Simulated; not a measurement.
# V_Mg in MgF2 (P4_2/mnm), charge +1, part 2 of 2

Aim: the structure, spin and electronic states of V_Mg in MgF2 (P4_2/mnm) with charge +1. The model is a cell of 96 host atoms with 1 Mg taken out.

Plane-wave PAW DFT, PBEsol; relaxation and single points of a defect supercell at fixed charge in a uniform background.

So far: The starting structure; Geometry, PBEsol.

## 2. Geometry, PBEsol (continued)

Level of this step: plane-wave PAW DFT, PBEsol; relaxation of all atoms of a defect supercell at fixed charge in a uniform background; PAW set soft_1.

Relaxation path:

```
step  energy less that of the first step (eV)  largest force component (eV/Å)
   1                                   0.0000                          0.8799
   2                                  -0.5640                          0.6738
   3                                  -1.1262                          0.0747
   4                                  -1.1324                          0.0419
   5                                  -1.1332                          0.0202
   6                                  -1.1333                          0.0273
   7                                  -1.1340                          0.0219
   8                                  -1.1341                          0.0198
```

The atoms that moved most (Å, from the sites as typed, ahead of the random displacement, the mean shift of all atoms taken out):

```
atom      dx      dy      dz  length
 F20  -0.053   0.095  -0.177   0.208
 F79  -0.078   0.079   0.172   0.204
 F83   0.058  -0.092   0.159   0.192
 F24   0.086  -0.047  -0.158   0.186
 F53   0.048  -0.034   0.014   0.060
 F69  -0.039   0.026  -0.007   0.048
 F33  -0.038   0.027   0.013   0.048
 F42   0.036  -0.027  -0.002   0.046
```

The largest force component ends at 0.0198 eV/Å, within the tolerance of 0.02 eV/Å. The energy fell by 1.13 eV, counted from the randomly displaced start.

Neighbours of the ideal centre at the end:

```
atom  distance (Å)
 F92         2.009
 F77         2.012
 F24         2.187
 F83         2.188
 F79         2.203
 F20         2.210
Mg76         3.032
Mg16         3.051
```

## 3. Levels and charges at this geometry

Defect states can disperse in a cell of this size, so the energy is taken again at a 2×2×2 shifted mesh, on the relaxed structure. This run also reports how far each state near the gap is spread, and the spin density at the nuclei.

The sampling is now a 2×2×2 shifted mesh.

File qp1_M1.point/input.yaml:

```yaml
crystal:
  checkpoint: "../qp1_M1.relax_smeared.run"
  host: checkpoint
total_charge: 1
basis:
  ecutwfc: 420
  xc_grid: 2
hamiltonian:
  xc: pbesol
  pseudopotentials: { kind: paw, paw: { folder: soft_1 }, xc_functional: pbe }
kpoints:
  mp_grid: { grid: [2, 2, 2], shift: [0.5, 0.5, 0.5] }
magnetization:
  spin_polarized: true
  initial_magnetization: 1
  spin_locking: { lock_magnetization: hard }
scf:
  occupations: { method: fermi_dirac, width: 0.01 }
  max_iter: 80
output:
  forces: true
  eigenvalues: true
  charged_corrections:
    epsilon: [2.03, 2.03, 2.06]
    static_epsilon: [5.73, 5.73, 4.84]
    defect_position: [0.5, 0.5, 0.5]
  eigenstates: { localisation: true }
  populations: true
  efg: {}
checkpoint:
  read: "../qp1_M1.relax_smeared.run"
  write: "../qp1_M1.point.run"
  compress: false
  write_wavefunctions: false
  write_every: 100000
```

Launch:

```
dft run input.yaml --threads 8 --pin off --max-ram 15073MiB --backend cpu --events-out ev --progress --plain --runs-dir out
```

Numbers of over 12 decimals in the logs are rounded to 6 here.

The log of the run:

```text
[...]
crystal.checkpoint: the structure is that of <dir>, a `relax` run, at its step 8: its result, under pbesol at a charge of 1 e; 95 atoms read, 0 with a starting moment; crystal.structure_sha256 for this input is
[...]
Crystal: 95 atoms, lattice volume = 1055.056 Å³
Basis set: ecut = 420 eV, 20593 PW (Γ), exchange–correlation on 150×150×180 points (8 copies of the dense FFT grid, shifted against one another)
Bands: 474, of which v1, the nominal top of the filled ones, is band 379 counted from 1 (378 counted from 0)
Symmetry: 1 space group operations
[...]
k-points: 4 of 8 (time reversal used)
[...]
Stability of the state it starts from, as read at its close in the collinear treatment: not read negative (Ritz values of 1 − χ₀K, real part plus size of imaginary part, from 0.36 to 0.49, by its mixing steps under no symmetry); [...]
Starting moments: Σ|m| = 1 μB on 95 of 95 sites; this step starts from the density that it was given
[...]
iter 1 solved again at ethr=4.53e-5 eV; its pass at ethr=3.10e-3 eV (dr2=3.43e-1 eV) is discarded
[...]
SCF iter  36: F=-110650.919271 eV  HF=-110650.919271 eV  |F-HF|=1.41e-9  |Δ(HF+E_count)|=  9.17e-10  Δρ=3.38e-7 (↑2.29e-7 ↓3.38e-7)  dr2=1.73e-9  dr2_m=3.98e-10  M=1.000 μB ∫|m|=2.378 μB  ethr=1.09e-12  ⟨swp⟩=2.0  Hψ=6842  notcnv=0
SCF 1 converged in 36 iterations: F = -110650.919271 eV  dr2 = 1.73e-9
[...]
SCF converged after 36 iterations
[...]
Magnetization: 1.0000 μB (379.0000 up, 378.0000 down)
Absolute magnetization: 2.3829 μB (∫|ρ↑−ρ↓|, with the PAW one-centre terms)
[...]
Per-site moments (μB) at R_I (Å): [(3.6546105202222976e-5, 0.821169), (-0.000525137, 0.815455), (0.000115761, 0.822718), [... 92 left out ...]
Free energy (F): -110650.919271 eV
[...]
Internal energy: -110650.907968 eV  (E = F + TS)
E sigma→0 (E₀):  -110650.913620 eV
Entropy (-TS):   -0.011303 eV (-0.119 meV/atom)
Fermi energy:    1.805603 (↑ 1.772454, ↓ 1.841025) eV
[...]
--- Forces (eV/Å), atoms counted from 1 ---
  atom   1  Mg     0.00087898     0.01565340     0.00373243
  atom   2  Mg     0.00482567    -0.02980775    -0.00667865
  [... 13 atoms left out ...]
  atom  16  Mg     0.01310236     0.01097825    -0.03753003
  [... 3 atoms left out ...]
  atom  20  F     -0.01206500    -0.02166972     0.01285546
  [... 3 atoms left out ...]
  atom  24  F     -0.02623566    -0.00585710     0.02337964
  [... 9 atoms left out ...]
  atom  34  F      0.00372876     0.01350198    -0.00572098
  [... 23 atoms left out ...]
  atom  58  F      0.01143931    -0.00481511     0.00177751
  [... 17 atoms left out ...]
  atom  76  Mg     0.00445425    -0.03581826     0.04757798
  atom  77  F     -0.00846939     0.02126719     0.00474636
  [... 1 atom left out ...]
  atom  79  F     -0.00052729     0.00594775    -0.01132809
  [... 3 atoms left out ...]
  atom  83  F      0.01298055     0.03986106    -0.03069725
  [... 8 atoms left out ...]
  atom  92  F      0.00234974    -0.00096263    -0.01431149
  [... 3 atoms left out ...]
  max |Σ_I F_I| component: 9.47e-6 eV/Å
--- PAW observables at the nuclei: V_zz in 10²¹ V/m², potentials from the cell's mean, atoms counted from 1 ---
  [... 30 lines on atoms farther from the defect left out ...]
  atom  16  Mg V_zz =    -0.298017   η = 0.6902   by run symmetry: allowed
            electrostatic potential = -1100.230548 V   contact ρ = 7790.565779 e/Å³   contact ρ_s (e/Å³): all electrons -0.042829, valence -0.041906
  [... 6 lines on atoms farther from the defect left out ...]
  atom  20  F  V_zz =    +4.393644   η = 0.4360   by run symmetry: allowed
[...]
atom  24  F  V_zz =    +2.412648   η = 0.7571   by run symmetry: allowed
[...]
atom  34  F  V_zz =    -3.922982   η = 0.4962   by run symmetry: allowed
[...]
atom  58  F  V_zz =    -3.740856   η = 0.4743   by run symmetry: allowed
[...]
atom  76  Mg V_zz =    +0.258818   η = 0.9181   by run symmetry: allowed
[...]
atom  77  F  V_zz =   +10.608051   η = 0.2861   by run symmetry: allowed
[...]
atom  79  F  V_zz =    +9.083596   η = 0.7882   by run symmetry: allowed
[...]
atom  83  F  V_zz =    +4.478401   η = 0.6019   by run symmetry: allowed
[...]
atom  92  F  V_zz =   +11.069409   η = 0.2865   by run symmetry: allowed
[...]
F Makov-Payne    = n/a  (the rows are of the electrons' constant alone; dft place-levels tells what screens the charge)
[...]
--- Band table (eV; the first three rows and the last of 8) ---
[...]
[... further k-points left out ...]
--- Löwdin populations: 95 sites ---
  site symbol       q [e]    m [muB]
     0     Mg      8.3419     0.0000
     1     Mg      8.3398    -0.0012
  [... 13 atoms left out ...]
    15     Mg      8.3361    -0.0019
  [... 3 atoms left out ...]
    19      F      7.5867     0.2371
  [... 3 atoms left out ...]
    23      F      7.5800     0.2616
  [... 9 atoms left out ...]
    33      F      7.7570     0.0089
  [... 23 atoms left out ...]
    57      F      7.7536    -0.0199
  [... 17 atoms left out ...]
    75     Mg      8.3359     0.0001
    76      F      7.5554     0.2679
  [... 1 atom left out ...]
    78      F      7.5852    -0.2322
  [... 3 atoms left out ...]
    82      F      7.5894     0.2434
  [... 8 atoms left out ...]
    91      F      7.5511     0.2708
  [... 3 atoms left out ...]
  spilling = 0.004080 (of n_electrons = 757.000000)
```

Wall time 8.1 min (8 threads of Arm Neoverse V1, shared host); peak memory 9.2 GiB.

Under PBEsol at a 2×2×2 shifted mesh the largest force component on this structure is 0.07 eV/Å.

From eigenstates.tsv, first k-point; energies on the run's zero. The participation number counts the atoms that a state is spread over, of 95; bands count from 0.

```
spin  band  energy (eV)  occupation  participation  largest share on  share
down   372        1.658        1.00           23.3               F83   0.10
down   373        1.711        1.00           17.6               F92   0.12
down   374        1.733        1.00           10.2               F24   0.21
down   375        1.752        1.00           11.2               F24   0.23
down   376        1.805        0.97            8.8               F20   0.22
down   377        1.821        0.88            8.3               F83   0.25
down   378        1.900        0.00            9.4               F92   0.19
down   379        1.955        0.00           19.2               F77   0.11
down   380        9.191        0.00           92.9                F5   0.01
down   381       10.611        0.00           88.3                F5   0.02
down   382       10.984        0.00           72.2               F30   0.02
  up   373        1.571        1.00           39.1               F83   0.06
  up   374        1.592        1.00           38.4               F53   0.05
  up   375        1.599        1.00           33.7                F6   0.06
  up   376        1.639        1.00           48.5               F79   0.05
  up   377        1.718        1.00            3.9               F79   0.49
  up   378        1.745        0.94            5.6               F79   0.41
  up   379        1.875        0.00           35.0               F79   0.12
  up   380        9.188        0.00           92.9               F89   0.01
  up   381       10.608        0.00           88.7               F21   0.02
  up   382       10.978        0.00           72.6               F30   0.02
  up   383       11.041        0.00           62.9                F6   0.03
```

Löwdin populations of the atoms near the centre, and their excess over far atoms of the same element, which can also hold differences between inequivalent host sites (the log counts sites from 0):

```
atom  distance from the centre (Å)  electrons  excess
 F92                          2.01      7.551  -0.212
 F77                          2.01      7.555  -0.208
 F24                          2.19      7.580  -0.183
 F83                          2.19      7.589  -0.174
 F79                          2.20      7.585  -0.178
 F20                          2.21      7.587  -0.177
Mg76                          3.03      8.336  -0.006
Mg16                          3.05      8.336  -0.006
```

The largest moments in the atoms' spheres: F92 0.25, F77 0.24, F24 0.24, F83 0.22, F20 0.21, F79 -0.21 μB.

From the caveats of place-levels on the PBEsol run of this state at a 2×2×2 shifted mesh, each cut to its opening words:

- charge +1 (1 μB): it parts from the run at its places by a charge that spreads by about 3 Å along one vector (1.6 Å or more is wide), by its potential at epsilon [2.03, 2.03, [...]
- charge +1 (1 μB): a band-filling correction moves a carrier to the host's band edge, which changes its energy by -0.356 eV
- charge +1 (1 μB): its moments are held at its close (magnetization.spin_locking), by a field of 0.034 eV a Bohr magneton, and its energy and levels are of the state that this [...]

## 4. Outcome

| Property | Result |
| --- | --- |
| charge | +1 |
| total moment | 1.00 μB, locked in the input |
| energy gained in the first finished relaxation of this state as set up | 1.13 eV, from the randomly displaced start |
| largest displacement from the ideal sites | 0.21 Å |
| atoms nearest to the centre | F 2.01, F 2.01, F 2.19, F 2.19, F 2.20, F 2.21 Å |
| states at the filling edge | filled in part |
| largest moment in an atom's sphere | 0.25 μB on F92; 2 others come within a tenth of that |

What this shows: At charge +1 the cell relaxes by 1.13 eV from its start (a figure that depends in part on that start) in its first finished relaxation; after the last one (PBEsol) atoms stand up to 0.21 Å from the ideal sites. place-levels (PBEsol) holds charge +1 at 1 μB, and puts (+1/0) at 0.00 eV (with band filling) above the valence top, with a gap of 6.89 eV. The energy fell by 1.134 eV from the randomly displaced start; against the sites as typed, F20 ends farthest off, by 0.21 Å, once the mean shift is taken out. Against a neutral run at the same places, place-levels reads the difference in charge as wide (3.00 Å where it is widest against the cell, wide from 1.55 Å); the carrier so read can be that of either run. Under PBEsol at a 2×2×2 shifted mesh, some levels at the filling edge are filled in part, under a smearing of 0.01 eV. Under PBEsol at a 2×2×2 shifted mesh, the place-levels run that reads this state adds a band-filling term of -0.36 eV, which it does where it finds carriers beyond a band edge of the host. Fixed occupations did not converge here, and a width of 0.01 eV did. What this leaves open: PBEsol makes the gap too small and tends to spread out bound carriers.

[Logs are printed without paths, hosts, clocks, repeated set-up lines and the standing remarks that a program may print on its own settings, such as how far it seeks lower states.]

[Hosts, paths, dates, database ids (printed as entryN), source tags and the programs' standing remarks are cut or masked in the printed files.]

[A defect's name tells the site on which it was built; relaxed atoms can leave that site.]

[For some hosts the program warned that the k-mesh of the response run may be too coarse for force constants and the static dielectric constant; such warnings are not shown here.]
